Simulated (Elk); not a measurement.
# How TiS2 absorbs and reflects light

Aim: the dielectric function of TiS2, and the optical constants that follow from it. The cell comes from an older database entry, whose edges can differ from later determinations, mostly by under a per cent.

Program: Elk 11.2.3 (patched build). Level of theory: DFT, PBE, all-electron APW+lo, Dirac cores, scalar-relativistic bands, independent-particle optical response without local fields. Results are calculated unless marked as measured.

The database entry behind the starting cell is an old determination (1949), so it need not match the best structure at ambient conditions.

## 1. The starting structure

It takes space group P-3m1 (No. 164, trigonal). The conventional cell has a = 3.412 Å, b = 3.412 Å, c = 5.695 Å, α = 90.00°, β = 90.00°, γ = 120.00°. Nearest to Ti lie 6 S at 2.43 Å. S has 3 Ti at 2.43 Å nearest. Farther neighbours and most contacts between anions are not listed.

## 2. Ground state

First the ground state: is it a metal or has it a gap?

This step: DFT, PBE, all-electron APW+lo, Dirac cores, scalar-relativistic bands, ground state (Elk 11.2.3 (patched build)).

File elk.in:

```
tasks
  0
  120

xctype
  20

nempty
  14

lorbcnd
  .true.

rgkmax
  7.0

swidth
  0.0018375

maxscl
  100

epsengy
  1e-05

sppath
  './'

avec
  6.447745537210 0.000000000000 0.000000000000
  -3.223872768605 5.583911432361 0.000000000000
  0.000000000000 0.000000000000 10.761990279744

atoms
  2
  'Ti.in'
  1
  0.000000000000 0.000000000000 0.000000000000   0.000 0.000 0.000
  'S.in'
  2
  0.666666666667 0.333333333333 0.750000000000   0.000 0.000 0.000
  0.333333333333 0.666666666667 0.250000000000   0.000 0.000 0.000

ngridk
  11 11 6
```

Started as:

```console
> OMP_NUM_THREADS=4 elk
```

Numbers of over 12 decimals in the logs are rounded to 6 here.

The program printed:

```text
┌─────────────────────────┐
│ Elk code version 11.2.3 │
└─────────────────────────┘

All units are atomic (Hartree, Bohr, etc.)

┌─────────────────────────────────────────────────┐
│ Ground-state run starting from atomic densities │
└─────────────────────────────────────────────────┘

Lattice vectors :
   6.447745537       0.000000000       0.000000000
  -3.223872769       5.583911432       0.000000000
   0.000000000       0.000000000       10.76199028

Reciprocal lattice vectors :
  0.9744778653      0.5626150579      -0.000000000
   0.000000000       1.125230116       0.000000000
   0.000000000      -0.000000000      0.5838311636

Unit cell volume      :    387.4708239
Brillouin zone volume :   0.6401777841

Muffin-tin inner radius fraction :   0.1000000000E-01

Nuclei treated as point charges

Species : 1 (Ti)
 parameters loaded from : Ti.in
 name : titanium
 nuclear charge    :   -22.00000000
 electronic charge :    22.00000000
 atomic mass :    87256.20317
 muffin-tin radius :    2.370314013
 number of radial points in muffin-tin :    993
 inner part over the whole radius :   0.9866931070E-02
 number on inner part of muffin-tin    :    698
 approximate nuclear radius :   0.6805665174E-04
 number of mesh points to nuclear radius :    325
 atomic positions (lattice), magnetic fields (Cartesian) :
  1 :   0.00000000  0.00000000  0.00000000    0.00000000  0.00000000  0.00000000

Species : 2 (S)
 parameters loaded from : S.in
 name : sulphur
 nuclear charge    :   -16.00000000
 electronic charge :    16.00000000
 atomic mass :    58450.91931
 muffin-tin radius :    2.172787845
 number of radial points in muffin-tin :    793
 inner part over the whole radius :   0.9927774005E-02
 number on inner part of muffin-tin    :    554
 approximate nuclear radius :   0.6195814986E-04
 number of mesh points to nuclear radius :    251
 atomic positions (lattice), magnetic fields (Cartesian) :
  1 :  -0.33333333  0.33333333 -0.25000000    0.00000000  0.00000000  0.00000000
  2 :   0.33333333 -0.33333333  0.25000000    0.00000000  0.00000000  0.00000000

Total number of atoms per unit cell :    3
Total muffin-tin volume :    141.7186620
 ratio of muffin-tin to unit cell volume :   0.3657531180

Spin treatment :
 spin-unpolarised

Number of Bravais lattice symmetries :   24
Number of crystal symmetries         :   12
Crystal has inversion symmetry
Real symmetric eigensolver will be used

k-point grid :     11    11     6
k-point offset :    0.000000000       0.000000000       0.000000000
k-point set is reduced with full crystal symmetry group
Total number of k-points :       84

Muffin-tin radius times maximum |G+k| :    7.000000000
 using average radius
Maximum |G+k| for APW functions       :    3.126912580
Maximum (1/2)|G+k|²                   :    4.888791142
Maximum |G| for potential and density :    12.00000000
Constant for pseudocharge density :    7
 order of it for each species :   14  14
 order of it for pair densities of each species (exact exchange by exxq0 0: 14) :   11   9
Radial integration step length :    1

G-vector grid sizes :     25    25    42
Number of G-vectors :    11333

Maximum angular momentum used for
 APW functions            :    8
 outer part of muffin-tin :    6
 inner part of muffin-tin :    2

Total nuclear charge    :   -54.00000000
Total core charge       :    30.00000000
Total valence charge    :    24.00000000
Total excess charge     :    0.000000000
Total electronic charge :    54.00000000

Effective Wigner radius, rₛ :    1.196517015

Number of empty states         :     42
Total number of valence states :     55
Total number of core states    :     30

Conduction state local-orbitals added automatically
Third-order local-orbitals added for an l without core states : F
Total number of local-orbitals :    170

Exchange-correlation functional :     20     0     0
 Perdew-Burke-Ernzerhof, Phys. Rev. Lett. 77, 3865 (1996)
 gradient requirement :    1
 generalised gradient approximation (GGA)

Smearing type :    3
 Fermi-Dirac
Smearing width :   0.1837500000E-02
Effective electronic temperature (K) :    580.2366081

Mixing type :    3
 Broyden mixing, J. Phys. A: Math. Gen. 17, L317 (1984)

Kohn-Sham potential initialised from atomic data

┌──────────────────────────────┐
│ Self-consistent loop started │
└──────────────────────────────┘

┌─────────────────┐
│ Loop number : 1 │
└─────────────────┘

Energies :
 Fermi                       :     0.84000761080663E-01
 sum of occupied eigenvalues :     -952.52551634027
 electron kinetic            :      1662.3401895990
 core electron kinetic       :      1568.9596350731
 Coulomb                     :     -3221.9227094350
 Coulomb potential           :     -2492.0284710759
 nuclear-nuclear             :     -252.05079766585
 electron-nuclear            :     -3454.2087240680
 Hartree                     :      484.33681229878
 Madelung                    :     -1975.9084738971
 xc potential                :     -122.83723486333
 exchange                    :     -91.123535337677
 correlation                 :     -2.219879
 electron entropic           :    -0.22935827914125E-06
 total energy                :     -1652.9259339862

Density of states at Fermi energy :   0.6697832487E-02
 (states/Hartree/unit cell)

Estimated indirect band gap :   0.3034310936E-01
 from k-point 1 to k-point 74
Estimated direct band gap   :   0.5683101724E-01
 at k-point 1

Charges :
 core                        :    30.00000000
 valence                     :    24.00000000
 interstitial                :    4.864702781
 muffin-tins (core leakage)
  species : 1 (Ti)
   atom 1                    :    19.80750773     ( -0.2194614872E-06)
  species : 2 (S)
   atom 1                    :    14.66389475     (  0.8359894914E-04)
   atom 2                    :    14.66389475     (  0.8359894914E-04)
 total in muffin-tins        :    49.13529722
 total calculated charge     :    53.99899510
 total charge                :    54.00000000
 error                       :   0.1004897286E-02

┌─────────────────┐
│ Loop number : 2 │
└─────────────────┘

Energies :
 Fermi                       :     0.84712242626837E-01
 sum of occupied eigenvalues :     -952.50177171663
 electron kinetic            :      1662.2751064611
 core electron kinetic       :      1568.8938352107
 Coulomb                     :     -3221.9607730309
 Coulomb potential           :     -2491.9458644610
 nuclear-nuclear             :     -252.05079766585
 electron-nuclear            :     -3454.3685723130
 Hartree                     :      484.45859694803
 Madelung                    :     -1975.9878408004
 xc potential                :     -122.83101371679
 exchange                    :     -91.127031831687
 correlation                 :     -2.220083
 electron entropic           :    -0.31790566407738E-06
 total energy                :     -1653.0327818368

Density of states at Fermi energy :   0.9633118242E-02
 (states/Hartree/unit cell)

Estimated indirect band gap :   0.2899681450E-01
 from k-point 1 to k-point 74
Estimated direct band gap   :   0.5505655328E-01
 at k-point 1

Charges :
 core                        :    30.00000000
 valence                     :    24.00000000
 interstitial                :    4.863836930
 muffin-tins (core leakage)
  species : 1 (Ti)
   atom 1                    :    19.82480102     ( -0.2194629651E-06)
  species : 2 (S)
   atom 1                    :    14.65568103     (  0.8364814663E-04)
   atom 2                    :    14.65568103     (  0.8364814663E-04)
 total in muffin-tins        :    49.13616307
 total calculated charge     :    53.99899633
 total charge                :    54.00000000
 error                       :   0.1003666509E-02

RMS change in Kohn-Sham potential (target) :   0.4692222811     (  0.1000000000E-05)
Absolute change in total energy (target)   :   0.1068478506     (  0.1000000000E-04)

[... 13 loops left out ...]

┌──────────────────┐
│ Loop number : 16 │
└──────────────────┘

Energies :
 Fermi                       :     0.191834
 sum of occupied eigenvalues :     -946.78933697729
 electron kinetic            :      1663.9353706221
 core electron kinetic       :      1568.3655126309
 Coulomb                     :     -3222.8129103428
 Coulomb potential           :     -2489.7631815479
 nuclear-nuclear             :     -252.05079766585
 electron-nuclear            :     -3458.2674548409
 Hartree                     :      487.50534216397
 Madelung                    :     -1977.9313195688
 xc potential                :     -120.96152605156
 exchange                    :     -91.249658235236
 correlation                 :     -2.223286
 electron entropic           :    -0.14728194624463E-03
 total energy                :     -1652.3506315948

Density of states at Fermi energy :    13.42559559
 (states/Hartree/unit cell)

Estimated indirect band gap :   0.1399437993E-02
 from k-point 74 to k-point 17
Estimated direct band gap   :   0.3355716918E-02
 at k-point 1

Charges :
 core                        :    30.00000000
 valence                     :    24.00000000
 interstitial                :    4.790904470
 muffin-tins (core leakage)
  species : 1 (Ti)
   atom 1                    :    20.27789624     ( -0.2194912216E-06)
  species : 2 (S)
   atom 1                    :    14.46559965     (  0.8435946396E-04)
   atom 2                    :    14.46559965     (  0.8435946396E-04)
 total in muffin-tins        :    49.20909553
 total calculated charge     :    53.99904096
 total charge                :    54.00000000
 error                       :   0.9590427914E-03

RMS change in Kohn-Sham potential (target) :   0.1161211048E-06 (  0.1000000000E-05)
Absolute change in total energy (target)   :   0.5663136108E-05 (  0.1000000000E-04)

Convergence targets achieved

┌──────────────────┐
│ Loop number : 17 │
└──────────────────┘

Energies :
 Fermi                       :     0.191834
 sum of occupied eigenvalues :     -946.78933669610
 electron kinetic            :      1663.9353702960
 core electron kinetic       :      1568.3655123283
 Coulomb                     :     -3222.8129099281
 Coulomb potential           :     -2489.7631823729
 nuclear-nuclear             :     -252.05079766585
 electron-nuclear            :     -3458.2674530986
 Hartree                     :      487.50534083634
 Madelung                    :     -1977.9313187416
 xc potential                :     -120.96152461921
 exchange                    :     -91.249658197795
 correlation                 :     -2.223286
 electron entropic           :    -0.14728191511442E-03
 total energy                :     -1652.3506314671

Density of states at Fermi energy :    13.42559260
 (states/Hartree/unit cell)

Estimated indirect band gap :   0.1399433955E-02
 from k-point 74 to k-point 17
Estimated direct band gap   :   0.3355715870E-02
 at k-point 1

Charges :
 core                        :    30.00000000
 valence                     :    24.00000000
 interstitial                :    4.790904437
 muffin-tins (core leakage)
  species : 1 (Ti)
   atom 1                    :    20.27789606     ( -0.2194913851E-06)
  species : 2 (S)
   atom 1                    :    14.46559975     (  0.8435946191E-04)
   atom 2                    :    14.46559975     (  0.8435946191E-04)
 total in muffin-tins        :    49.20909556
 total calculated charge     :    53.99904096
 total charge                :    54.00000000
 error                       :   0.9590428227E-03

┌──────────────────────────────┐
│ Self-consistent loop stopped │
└──────────────────────────────┘

Wrote STATE.OUT
```

Run time: 22 s. Hardware: 4 threads of Arm Neoverse V1, shared host; peak memory 0.13 GiB; 82 s of CPU time.

Read-outs, printed or worked out from the files:

| Property | Result |
| --- | --- |
| total energy | -1652 Ha |
| Fermi energy | 5.220 eV |
| DOS at the Fermi level | 0.4934 states/eV/cell |

There are states at the Fermi level within the smearing, so the occupations stay smeared and the carriers get a Drude term.

## 3. Independent particles

The spectrum is a sum over vertical transitions between filled and empty bands at the fixed density, so many empty bands are needed.

This step: DFT, PBE, all-electron APW+lo, Dirac cores, scalar-relativistic bands, independent-particle optical response without local fields (Elk 11.2.3 (patched build)).

Edit elk.in of step 2 so:

```diff
@@ -1,4 +1,10 @@
 tasks
-  0
-  120
+  121
+
+optcomp
+  1 1
+  3 3
+
+intraband
+  .true.
 
@@ -17,9 +23,7 @@
 swidth
-  0.0018375
+  0.0036749
 
-maxscl
-  100
-
-epsengy
-  1e-05
+wplot
+  400 100 0
+  0.0 0.80849
```

Started as:

```console
> OMP_NUM_THREADS=4 elk
```

The program printed:

```text
┌─────────────────────────────────┐
│ Elk code version 11.2.3 started │
└─────────────────────────────────┘

Info(readinput): the functional depends on the density's gradient
 muffin-tin radial points multiplied by    2.00000
 (not where nrmtscf is given)

┌────────────────────┐
│ Current task : 121 │
└────────────────────┘
Info(checkmt): changed muffin-tin radius of species 1 (Ti) from   2.4000 to   2.3703
Info(checkmt): changed muffin-tin radius of species 2 (S) from   2.2000 to   2.1728

Info(dielectric):
 dielectric tensor written to EPSILON_ij.OUT
 optical conductivity written to SIGMA_ij.OUT
 plasma frequency written to PLASMA_ij.OUT
 for components
  i = 1, j = 1
  i = 3, j = 3

┌──────────────────┐
│ Elk code stopped │
└──────────────────┘
```

Run time: 3.7 s. Hardware: 4 threads; peak memory 0.04 GiB.

Numbers from this step:

- Drude plasma energy, first axis: 1.180 eV

The Im ε has structure finer than the step of the table below, so its rows give means over 1 eV, whole bins alone (the curve runs from 0.330 to 21.9 eV). Peaks (eV: height): E ∥ x 0.6: 19.5, 1.2: 23.7, 1.7: 27.3, 4.4: 11.7, 10.2: 5.04; E ∥ z 1.2: 10.9, 1.6: 10.0, 4.1: 12.1, 9.7: 6.25, 11.2: 4.65.

Sum at mesh points, not converged in k. The Im ε by photon energy; means over each step:

```csv
photon energy (eV),E ∥ x,E ∥ z
1,17.1,6.85
2,16.4,6.28
3,8.18,4.61
4,10.7,10.2
5,8.18,8.89
6,4.53,5.37
7,1.91,3.41
8,1.92,3.16
9,3.60,4.88
10,4.76,4.57
11,3.44,3.69
12,3.19,3.37
13,2.40,2.44
14,1.98,1.78
15,1.07,0.924
16,0.702,0.650
17,0.490,0.457
18,0.371,0.431
19,0.292,0.370
20,0.205,0.220
21,0.155,0.152
```

Values under 1 per cm are given as 1; sum at mesh points, not converged in k. Table of absorption coefficient by photon energy:

```csv
photon energy (eV),E ∥ x (1/cm),E ∥ z (1/cm)
0.99,1.6e5,1.0e5
1.98,5.6e5,2.0e5
3.03,4.1e5,2.2e5
4.02,8.3e5,7.0e5
5.01,1.2e6,1.1e6
6.00,1.2e6,1.1e6
6.99,8.0e5,8.7e5
7.98,5.6e5,7.5e5
9.02,1.0e6,1.2e6
10.01,1.5e6,1.8e6
11.00,1.5e6,1.4e6
11.99,1.9e6,1.8e6
12.98,1.8e6,2.0e6
14.03,2.0e6,2.0e6
15.02,1.8e6,1.7e6
16.01,1.6e6,1.6e6
17.00,1.4e6,1.3e6
17.99,1.1e6,1.1e6
18.98,9.6e5,1.1e6
20.02,5.6e5,6.4e5
21.01,4.0e5,4.5e5
```

The reflectivity at normal incidence has structure finer than the step of the table below, so its rows give means over 0.5 eV, whole bins alone (the curve runs from 0.330 to 21.9 eV). Peaks (eV: height): E ∥ x 0.50: 50.0, 1.87: 58.2, 4.95: 49.6, 10.51: 36.7, 12.98: 38.1, 15.35: 51.9; E ∥ z 1.10: 39.2, 4.95: 41.8, 10.01: 38.4, 12.98: 44.4, 14.80: 54.9, 17.93: 39.0, 19.20: 38.8.

Sum at mesh points, not converged in k. Table of reflectivity at normal incidence by photon energy; means over each step:

```csv
photon energy (eV),E ∥ x (%),E ∥ z (%)
1.0,48.8,38.0
1.5,52.8,34.4
2.0,49.6,26.9
2.5,35.4,24.9
3.0,31.3,27.8
3.5,36.6,33.1
4.0,39.4,38.3
4.5,43.3,37.7
5.0,46.8,39.8
5.5,43.6,36.5
6.0,41.9,34.1
6.5,43.6,30.2
7.0,31.3,24.0
7.5,12.1,17.2
8.0,10.8,16.8
8.5,12.3,20.5
9.0,19.9,26.2
9.5,22.8,28.2
10.0,28.2,35.1
10.5,33.5,29.7
11.0,27.2,26.2
11.5,29.9,32.9
12.0,33.6,34.7
12.5,34.2,37.4
13.0,36.3,42.5
13.5,33.3,38.4
14.0,42.3,45.9
14.5,48.5,51.0
15.0,47.7,52.3
15.5,49.2,49.6
16.0,49.5,49.4
16.5,49.3,48.3
17.0,46.1,45.2
17.5,45.8,37.4
18.0,41.6,35.3
18.5,38.4,31.1
19.0,38.6,34.2
19.5,34.6,36.3
20.0,28.6,30.7
20.5,23.1,25.1
21.0,17.3,19.4
21.5,12.0,13.0
```

Sum at mesh points, not converged in k. The loss function −Im 1/ε at q → 0 by energy loss; read off at these points:

```csv
energy loss (eV),E ∥ x,E ∥ z
1.0,0.0163,0.0317
2.0,0.0788,0.0794
3.0,0.0837,0.0404
4.0,0.0934,0.0645
5.0,0.110,0.109
6.0,0.175,0.185
7.0,0.517,0.328
7.3,0.648,0.298
8.0,0.316,0.258
9.0,0.173,0.162
10.0,0.211,0.201
11.0,0.290,0.308
12.0,0.266,0.287
13.0,0.335,0.274
14.0,0.316,0.308
15.0,0.435,0.416
16.0,0.594,0.593
17.0,0.962,1.12
18.0,1.72,1.90
19.0,2.63,2.02
19.9,5.54,4.45
20.0,4.95,4.95
20.5,4.63,4.99
21.0,3.30,3.99
```

From ε follow the optical constants at some laser and lamp lines:

```csv
wavelength (nm),n x,k x,R (%) x,1/α x,n z,k z,R (%) z,1/α z
1064,4.82,2.407,51.4,35 nm,3.67,1.469,38.7,58 nm
532,2.43,1.998,38.3,21 nm,2.72,0.935,26.1,45 nm
450,2.39,1.312,27.6,27 nm,2.80,0.604,24.4,59 nm
405,2.87,1.383,32.0,23 nm,3.16,0.767,29.4,42 nm
365,2.88,1.718,36.0,17 nm,3.28,0.882,31.3,33 nm
308,2.48,2.037,39.0,12 nm,3.17,1.734,37.8,14 nm
248,1.59,2.416,49.3,8.2 nm,2.13,2.157,41.0,9.1 nm
```

A polished face would reflect 34 % of daylight and look faintly yellow (CIE x = 0.339, y = 0.349 under D65).

## 4. Outcome

```json
{
 "Drude plasma energy, first axis": "1.18 eV"
}
```

At this level (PBE, independent particles) TiS2 is a metal with a Drude plasma energy of 1.2 eV along x and 0.8 eV along z. The mesh is too coarse to trust the carriers' weight, the reflectivity or the colour to better than tens of per cent. Along x the bare Drude plasma energy is 1.2 eV; Re ε first rises through zero at 0.19 eV, far lower, because interband transitions screen the carriers. Im ε is 19 there, so the loss peak at that energy is weak. A polished face would reflect 34 % of daylight and look faintly yellow (CIE x = 0.339, y = 0.349 under D65). The carriers' damping of 0.1 eV is typed, not computed; at 0.8 eV the carriers give 4 % of Im ε along the first axis; the rest comes from the sum over bands, which at low energy also holds close bands and the noise of the mesh. The run has no spin polarisation; magnetic order or correlation, untested here, could change the spectrum. The sum runs over mesh points 0.19 Å⁻¹ apart with no interpolation, so peaks are partly noise of the mesh, and the Drude plasma energy, a sum over the Fermi surface, isn't converged.

[Machine, clock and banner lines and Python warnings are left out of the logs.]

[Logs are printed without paths, hosts, clocks, repeated set-up lines and the standing remarks that a program may print on its own settings, such as how far it seeks lower states.]

[Hosts, paths, dates, database ids (printed as entryN), source tags and the programs' standing remarks are cut or masked in the printed files.]
